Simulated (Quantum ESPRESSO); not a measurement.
# Bands by layer and vacuum level of monolayer GaS, strain +3 %, part 3 of 5

Aim: the bands that angle-resolved photoemission would see on monolayer GaS, strain +3 %, and the vacuum level.

Quantum ESPRESSO 7.5; DFT, PBEsol, plane waves, ultrasoft GBRV pseudopotentials, scalar-relativistic.

So far, gap on the k-mesh (eV): step 3 (relaxation) 1.81.

## Step 4: Self-consistent run

The self-consistent run comes first.

Contents of scf.in:

```
&control
  calculation = 'scf'
  prefix = 'pes'
  outdir = './tmp'
  pseudo_dir = './pp'
  tprnfor = .true.
/
&system
  ibrav = 0
  nat = 4
  ntyp = 2
  ecutwfc = 40.0
  ecutrho = 200.0
  occupations = 'smearing'
  nbnd = 33
  smearing = 'fd'
  degauss = 0.00147
/
&electrons
  conv_thr = 2.4e-08
  mixing_beta = 0.3
  electron_maxstep = 120
  mixing_mode = 'local-TF'
/
ATOMIC_SPECIES
S 32.0600 s_pbesol_v1.4.uspp.F.UPF
Ga 69.7230 ga_pbesol_v1.4.uspp.F.UPF
CELL_PARAMETERS angstrom
 3.692549880 0.000000000 0.000000000
 -1.846274940 3.197840510 0.000000000
 0.000000000 0.000000000 19.650000170
ATOMIC_POSITIONS crystal
S 0.666666670 0.333333330 0.613667010
Ga 0.333333330 0.666666670 0.561805800
Ga 0.333333330 0.666666670 0.438194200
S 0.666666670 0.333333330 0.386332990
K_POINTS automatic
12 12 1 0 0 0
```

Command:

```sh
$ OMP_NUM_THREADS=1 mpirun -n 4 pw.x -nk 4 -in scf.in > scf.out
```

What it wrote:

```text
[banner, memory and clock lines left out]
Program PWSCF v.7.5 starts

          URL

     Message from routine setup:
     using ibrav=0 with symmetry is DISCOURAGED, use correct ibrav instead

     G-vector sticks info

     bravais-lattice index     =            0
     lattice parameter (alat)  =       6.9779  a.u.
     unit-cell volume          =    1565.8218 (a.u.)^3
     number of atoms/cell      =            4
     number of atomic types    =            2
     number of electrons       =        50.00
     number of Kohn-Sham states=           33
     kinetic-energy cutoff     =      40.0000  Ry
     charge density cutoff     =     200.0000  Ry
     scf convergence threshold =      2.4E-08
     mixing beta               =       0.3000
     number of iterations used =            8  local-TF  mixing
     Exchange-correlation= SLA  PW   PSX  PSC
                           (   1   4  10   8   0   0   0)

     celldm(1)=   6.977908  celldm(2)=   0.000000  celldm(3)=   0.000000
     celldm(4)=   0.000000  celldm(5)=   0.000000  celldm(6)=   0.000000

     crystal axes: (cart. coord. in units of alat)
               a(1) = (   1.000000   0.000000   0.000000 )
               a(2) = (  -0.500000   0.866025   0.000000 )
               a(3) = (   0.000000   0.000000   5.321526 )

     reciprocal axes: (cart. coord. in units 2 pi/alat)
               b(1) = (  1.000000  0.577351 -0.000000 )
               b(2) = (  0.000000  1.154701  0.000000 )
               b(3) = (  0.000000 -0.000000  0.187916 )

     PseudoPot. # 1 for S  read from file:
     ./pp/s_pbesol_v1.4.uspp.F.UPF
     Pseudo is Ultrasoft + core correction, Zval =  6.0
     Generated by new atomic code, or converted to UPF format
     Using radial grid of  907 points,  6 beta functions with:
                l(1) =   0
                l(2) =   0
                l(3) =   1
                l(4) =   1
                l(5) =   2
                l(6) =   2
     Q(r) pseudized with  8 coefficients,  rinner =    1.300   1.300   1.300
                                                       1.300   1.300

     PseudoPot. # 2 for Ga read from file:
     ./pp/ga_pbesol_v1.4.uspp.F.UPF
     Pseudo is Ultrasoft + core correction, Zval = 19.0
     Generated by new atomic code, or converted to UPF format
     Using radial grid of  871 points,  6 beta functions with:
                l(1) =   0
                l(2) =   0
                l(3) =   1
                l(4) =   1
                l(5) =   2
                l(6) =   2
     Q(r) pseudized with  8 coefficients,  rinner =    1.250   1.250   1.250
                                                       1.250   1.250

     atomic species   valence    mass     pseudopotential
     S                 6.00    32.06000     S ( 1.00)
     Ga               19.00    69.72300     Ga( 1.00)

     12 Sym. Ops. (no inversion) found

   Cartesian axes

     site n.     atom                  positions (alat units)
         1        S      tau(   1) = (   0.5000000   0.2886750   3.2656449  )
         2        Ga     tau(   2) = (  -0.0000000   0.5773500   2.9896642  )
         3        Ga     tau(   3) = (  -0.0000000   0.5773500   2.3318618  )
         4        S      tau(   4) = (   0.5000000   0.2886750   2.0558810  )

     number of k points=    19  Fermi-Dirac smearing, width (Ry)=  0.0015
                       cart. coord. in units 2pi/alat
        k(    1) = (   0.0000000   0.0000000   0.0000000), wk =   0.0138889
        k(    2) = (   0.0000000   0.0962251   0.0000000), wk =   0.0833333
        k(    3) = (   0.0000000   0.1924502   0.0000000), wk =   0.0833333
        k(    4) = (   0.0000000   0.2886753   0.0000000), wk =   0.0833333
        k(    5) = (   0.0000000   0.3849004   0.0000000), wk =   0.0833333
        k(    6) = (   0.0000000   0.4811254   0.0000000), wk =   0.0833333
        k(    7) = (   0.0000000  -0.5773505   0.0000000), wk =   0.0416667
        k(    8) = (   0.0833333   0.1443376   0.0000000), wk =   0.0833333
        k(    9) = (   0.0833333   0.2405627   0.0000000), wk =   0.1666667
        k(   10) = (   0.0833333   0.3367878   0.0000000), wk =   0.1666667
        k(   11) = (   0.0833333   0.4330129   0.0000000), wk =   0.1666667
        k(   12) = (   0.0833333   0.5292380   0.0000000), wk =   0.1666667
        k(   13) = (   0.1666667   0.2886753   0.0000000), wk =   0.0833333
        k(   14) = (   0.1666667   0.3849004   0.0000000), wk =   0.1666667
        k(   15) = (   0.1666667   0.4811254   0.0000000), wk =   0.1666667
        k(   16) = (   0.1666667   0.5773505   0.0000000), wk =   0.0833333
        k(   17) = (   0.2500000   0.4330129   0.0000000), wk =   0.0833333
        k(   18) = (   0.2500000   0.5292380   0.0000000), wk =   0.1666667
        k(   19) = (   0.3333333   0.5773505   0.0000000), wk =   0.0277778

     Dense  grid:    74771 G-vectors     FFT dimensions: (  32,  32, 180)

     Smooth grid:    53423 G-vectors     FFT dimensions: (  30,  30, 150)

     Initial potential from superposition of free atoms

     starting charge      47.9999, renormalised to      50.0000

     negative rho (up, down):  2.319E-03 0.000E+00
     Starting wfcs are   32 randomized atomic wfcs +    1 random wfcs

     per-process dynamical memory:    66.0 Mb

     Self-consistent Calculation

     iteration #  1     ecut=    40.00 Ry     beta= 0.30
     Davidson diagonalization with overlap
     ethr =  1.00E-02,  avg # of iterations =  8.1

     negative rho (up, down):  3.737E-03 0.000E+00

     total energy              =    -878.58039535 Ry
     estimated scf accuracy    <       9.55680781 Ry

     iteration #  2     ecut=    40.00 Ry     beta= 0.30
     Davidson diagonalization with overlap
     ethr =  1.00E-02,  avg # of iterations =  1.4

     negative rho (up, down):  7.749E-03 0.000E+00

     total energy              =    -877.90337726 Ry
     estimated scf accuracy    <       2.83503532 Ry

     iteration #  3     ecut=    40.00 Ry     beta= 0.30
     Davidson diagonalization with overlap
     ethr =  5.67E-03,  avg # of iterations =  2.0

     negative rho (up, down):  1.653E-02 0.000E+00

     total energy              =    -878.09928487 Ry
     estimated scf accuracy    <       0.31819574 Ry

     iteration #  4     ecut=    40.00 Ry     beta= 0.30
     Davidson diagonalization with overlap
     ethr =  6.36E-04,  avg # of iterations =  4.4

     negative rho (up, down):  2.111E-02 0.000E+00

     total energy              =    -878.14270080 Ry
     estimated scf accuracy    <       0.15563112 Ry

     iteration #  5     ecut=    40.00 Ry     beta= 0.30
[...]
total energy              =    -878.19068927 Ry
     estimated scf accuracy    <       0.00341547 Ry

     iteration #  8     ecut=    40.00 Ry     beta= 0.30
     Davidson diagonalization with overlap
     ethr =  6.83E-06,  avg # of iterations =  6.2

     negative rho (up, down):  1.526E-02 0.000E+00

     total energy              =    -878.18866883 Ry
     estimated scf accuracy    <       0.00273642 Ry

     iteration #  9     ecut=    40.00 Ry     beta= 0.30
     Davidson diagonalization with overlap
     ethr =  5.47E-06,  avg # of iterations =  7.6

     negative rho (up, down):  1.047E-02 0.000E+00

     total energy              =    -878.18908943 Ry
     estimated scf accuracy    <       0.00048098 Ry

     iteration # 10     ecut=    40.00 Ry     beta= 0.30
     Davidson diagonalization with overlap
     ethr =  9.62E-07,  avg # of iterations =  9.2

     negative rho (up, down):  3.094E-03 0.000E+00

     total energy              =    -878.18825939 Ry
     estimated scf accuracy    <       0.00194154 Ry

     iteration # 11     ecut=    40.00 Ry     beta= 0.30
     Davidson diagonalization with overlap
     ethr =  9.62E-07,  avg # of iterations =  9.4

     negative rho (up, down):  1.402E-03 0.000E+00

     total energy              =    -878.18900288 Ry
     estimated scf accuracy    <       0.00048288 Ry

     iteration # 12     ecut=    40.00 Ry     beta= 0.30
     Davidson diagonalization with overlap
     ethr =  9.62E-07,  avg # of iterations =  7.2

     negative rho (up, down):  4.456E-04 0.000E+00

     total energy              =    -878.18891045 Ry
     estimated scf accuracy    <       0.00016381 Ry

     iteration # 13     ecut=    40.00 Ry     beta= 0.30
     Davidson diagonalization with overlap
     ethr =  3.28E-07,  avg # of iterations =  8.4

     negative rho (up, down):  3.859E-04 0.000E+00

     total energy              =    -878.18895376 Ry
     estimated scf accuracy    <       0.00000148 Ry

     iteration # 14     ecut=    40.00 Ry     beta= 0.30
     Davidson diagonalization with overlap
     ethr =  2.95E-09,  avg # of iterations =  5.1

     negative rho (up, down):  3.680E-04 0.000E+00

     total energy              =    -878.18895528 Ry
     estimated scf accuracy    <       0.00000056 Ry

     iteration # 15     ecut=    40.00 Ry     beta= 0.30
     Davidson diagonalization with overlap
     ethr =  1.13E-09,  avg # of iterations =  2.0

     negative rho (up, down):  3.508E-04 0.000E+00

     total energy              =    -878.18895478 Ry
     estimated scf accuracy    <       0.00000108 Ry

     iteration # 16     ecut=    40.00 Ry     beta= 0.30
     Davidson diagonalization with overlap
     ethr =  1.13E-09,  avg # of iterations =  2.0

     negative rho (up, down):  3.429E-04 0.000E+00

     total energy              =    -878.18895503 Ry
     estimated scf accuracy    <       0.00000005 Ry

     iteration # 17     ecut=    40.00 Ry     beta= 0.30
     Davidson diagonalization with overlap
     ethr =  9.31E-11,  avg # of iterations =  2.5

     negative rho (up, down):  3.383E-04 0.000E+00

     End of self-consistent calculation

          k = 0.0000 0.0000 0.0000 (  6621 PWs)   bands (ev):

   -95.0525 -95.0525 -95.0511 -95.0511 -95.0213 -95.0053 -15.8776 -15.7203
   -15.7203 -15.6544 -15.6544 -15.6414 -15.6414 -15.5690 -15.4843 -15.4843
   -14.8197 -14.4830  -7.4218  -4.5972  -2.7393  -2.7393  -2.6179  -2.6179
    -1.5453   0.3915   1.4726   3.2943   3.2943   4.2045   4.3417   4.5667
     5.2160

          k = 0.0000 0.0962 0.0000 (  6608 PWs)   bands (ev):

   -95.0525 -95.0525 -95.0511 -95.0510 -95.0212 -95.0052 -15.8791 -15.7385
   -15.7188 -15.6943 -15.6507 -15.6431 -15.6392 -15.5449 -15.4847 -15.4763
   -14.7340 -14.4121  -7.3869  -4.6226  -3.2237  -3.0618  -2.8451  -2.7099
    -1.4533   0.8238   1.8263   3.0004   3.4400   4.2507   4.3099   4.5604
     4.7797

          k = 0.0000 0.1925 0.0000 (  6622 PWs)   bands (ev):

   -95.0527 -95.0525 -95.0512 -95.0510 -95.0213 -95.0053 -15.8873 -15.7734
   -15.7567 -15.7155 -15.6479 -15.6405 -15.6326 -15.5286 -15.4859 -15.4493
   -14.4987 -14.2100  -7.3247  -4.9156  -4.1090  -3.6676  -3.1098  -2.9428
    -1.4236   1.4545   1.8848   3.1456   3.7696   4.0145   4.5716   4.7990
     5.5002

          k = 0.0000 0.2887 0.0000 (  6664 PWs)   bands (ev):

   -95.0529 -95.0527 -95.0514 -95.0510 -95.0213 -95.0052 -15.9092 -15.8122
   -15.7960 -15.7127 -15.6545 -15.6265 -15.6217 -15.5278 -15.4874 -15.4178
   -14.1572 -13.9082  -7.3952  -5.7360  -4.8024  -3.7286  -3.4274  -3.2267
    -1.5834   1.3412   1.5683   3.6646   3.9616   4.0542   5.0172   5.0971
     5.8562

          k = 0.0000 0.3849 0.0000 (  6676 PWs)   bands (ev):

[...]
6.4800

          k = 0.0000 0.4811 0.0000 (  6708 PWs)   bands (ev):

[...]
7.1503

          k = 0.0000-0.5774 0.0000 (  6708 PWs)   bands (ev):

[...]
7.2226

          k = 0.0833 0.1443 0.0000 (  6639 PWs)   bands (ev):

[...]
5.4498

          k = 0.0833 0.2406 0.0000 (  6678 PWs)   bands (ev):

[...]
5.3462

          k = 0.0833 0.3368 0.0000 (  6689 PWs)   bands (ev):

[...]
5.9890

          k = 0.0833 0.4330 0.0000 (  6704 PWs)   bands (ev):

[...]
6.5369

          k = 0.0833 0.5292 0.0000 (  6697 PWs)   bands (ev):

[...]
7.4006

          k = 0.1667 0.2887 0.0000 (  6711 PWs)   bands (ev):

[...]
5.6649

          k = 0.1667 0.3849 0.0000 (  6715 PWs)   bands (ev):

[...]
6.3492

          k = 0.1667 0.4811 0.0000 (  6705 PWs)   bands (ev):

[...]
6.6929

          k = 0.1667 0.5774 0.0000 (  6715 PWs)   bands (ev):

[...]
7.4809

          k = 0.2500 0.4330 0.0000 (  6719 PWs)   bands (ev):

[...]
6.2644

          k = 0.2500 0.5292 0.0000 (  6704 PWs)   bands (ev):

   -95.0528 -95.0528 -95.0517 -95.0516 -95.0215 -95.0051 -15.9616 -15.8908
   -15.8033 -15.7251 -15.6515 -15.6120 -15.6046 -15.5195 -15.5024 -15.3704
   -13.1255 -13.0038  -8.2922  -7.3159  -5.5517  -5.1143  -3.9659  -3.1020
    -2.7387   1.3947   2.2404   3.4364   4.4237   4.6636   5.6547   6.7747
     6.8356

          k = 0.3333 0.5774 0.0000 (  6717 PWs)   bands (ev):

   -95.0528 -95.0528 -95.0517 -95.0517 -95.0216 -95.0051 -15.9626 -15.8934
   -15.8032 -15.7274 -15.6482 -15.6151 -15.6045 -15.5130 -15.5088 -15.3690
   -13.0541 -12.9427  -8.3085  -7.3255  -5.7772  -5.3491  -3.7629  -3.0558
    -2.9021   1.2682   2.3388   3.5284   4.4629   5.1591   6.0125   6.7842
     7.1009

     the Fermi energy is    -0.3608 ev

!    total energy              =    -878.18895501 Ry
     estimated scf accuracy    <       0.00000002 Ry
     smearing contrib. (-TS)   =       0.00000000 Ry
     internal energy E=F+TS    =    -878.18895501 Ry

     The total energy is F=E-TS. E is the sum of the following terms:
     one-electron contribution =   -3169.69730826 Ry
     hartree contribution      =    1586.47253721 Ry
     xc contribution           =    -112.64919921 Ry
     ewald contribution        =     817.68501525 Ry

     convergence has been achieved in  17 iterations

     negative rho (up, down):  3.383E-04 0.000E+00

     Forces acting on atoms (cartesian axes, Ry/au):

     atom    1 type  1   force =     0.00000000    0.00000000    0.00284662
     atom    2 type  2   force =     0.00000000    0.00000000   -0.00038145
     atom    3 type  2   force =     0.00000000    0.00000000    0.00038145
     atom    4 type  1   force =    -0.00000000    0.00000000   -0.00284662

     Total force =     0.004062     Total SCF correction =     0.001366
     SCF correction compared to forces is large: reduce conv_thr to get better values

     XML data file, charge density, pseudopotentials, collected wavefunctions

                                        0.00s GPU  (     454 calls)
```

The job ended after 80 s (4 MPI ranks of Intel Xeon at 2.70GHz, shared host; 5.2 min of CPU time).

This step gave:

| Property | Result |
| --- | --- |
| free energy | -11948.3694 eV |
| Fermi energy | -0.3608 eV |
| gap on the k-mesh | 1.802 eV |

## Step 5: Planar potential and vacuum level

pp.x writes the bare plus Hartree potential and average.x takes its planar mean, whose flat part in the vacuum is the vacuum level.

Contents of pp.in:

```
&inputpp
  prefix = 'pes'
  outdir = './tmp'
  filplot = 'v.dat'
  plot_num = 11
/
```

Contents of average.in:

```
1
v.dat
1.0
400
3
3.779
```

Command:

```sh
$ OMP_NUM_THREADS=1 pp.x -in pp.in > pp.out
$ OMP_NUM_THREADS=1 average.x < average.in > average.out
```

What it wrote:

```text
[banner, memory and clock lines left out]
Program POST-PROC v.7.5 starts

          URL

     ./tmp/pes.save/

     IMPORTANT: XC functional enforced from input :
     Exchange-correlation= PBESOL
                           (   1   4  10   8   0   0   0)
     Any further DFT definition will be discarded
     Please, verify this is what you really want

     G-vector sticks info

     negative rho (up, down):  3.383E-04 0.000E+00

     Calling punch_plot, plot_num =  11
     Writing data to file  v.dat
     Message from routine chdens:
     namelist plot not found or invalid, exiting
```

The job ended after 4.8 s (1 MPI rank).

Numbers from this step:

| Item | Value |
| --- | --- |
| ionisation potential, upper face | 6.059 eV |
| upper vacuum level less the lowest empty level (Kohn–Sham affinity) | 4.257 eV |
| ionisation potential, lower face | 6.059 eV |

From the valence-band maximum. Planar mean, electrostatic potential against z:

z (Å), planar mean, electrostatic potential (eV) and a bar from the least value:
```
      0.0        6.1 ##############################
      0.5        6.1 ##############################
      1.0        6.1 ##############################
      1.5        6.1 ##############################
      2.0        6.1 ##############################
      2.5        6.1 ##############################
      3.0        6.1 ##############################
      3.5        6.1 ##############################
      4.0        6.1 ##############################
      4.5        6.1 ##############################
      5.0        6.0 ##############################
      5.5        6.0 ##############################
      6.0        5.8 #############################
      6.5        4.7 ############################
      7.0       -0.2 ###################
      7.5       -9.5 ##
      8.0       -9.6 ##
      8.5       -8.4 ####
      9.0       -4.6 ###########
      9.5        1.8 ######################
     10.0        2.5 ########################
     10.5       -2.4 ###############
     11.0       -7.9 #####
     11.5       -8.9 ###
     12.0      -10.4 
     12.5       -3.3 #############
     13.0        3.9 ##########################
     13.5        5.6 #############################
     14.0        6.0 ##############################
     14.5        6.0 ##############################
     15.0        6.1 ##############################
     15.5        6.1 ##############################
     16.0        6.1 ##############################
     16.5        6.1 ##############################
     17.0        6.1 ##############################
     17.5        6.1 ##############################
     18.0        6.1 ##############################
     18.5        6.1 ##############################
     19.0        6.1 ##############################
     19.5        6.1 ##############################
```

(Continued in part 4 of 5.)

[Logs are printed without paths, hosts, clocks, repeated set-up lines and the standing remarks that a program may print on its own settings, such as how far it seeks lower states.]

[Hosts, paths, dates, database ids (printed as entryN), source tags and the programs' standing remarks are cut or masked in the printed files.]

[Maps of the electrostatic potential energy from the unnamed code leave out the sawtooth potential of an applied field or a dipole correction, so their vacuum need not be flat; work functions include it.]
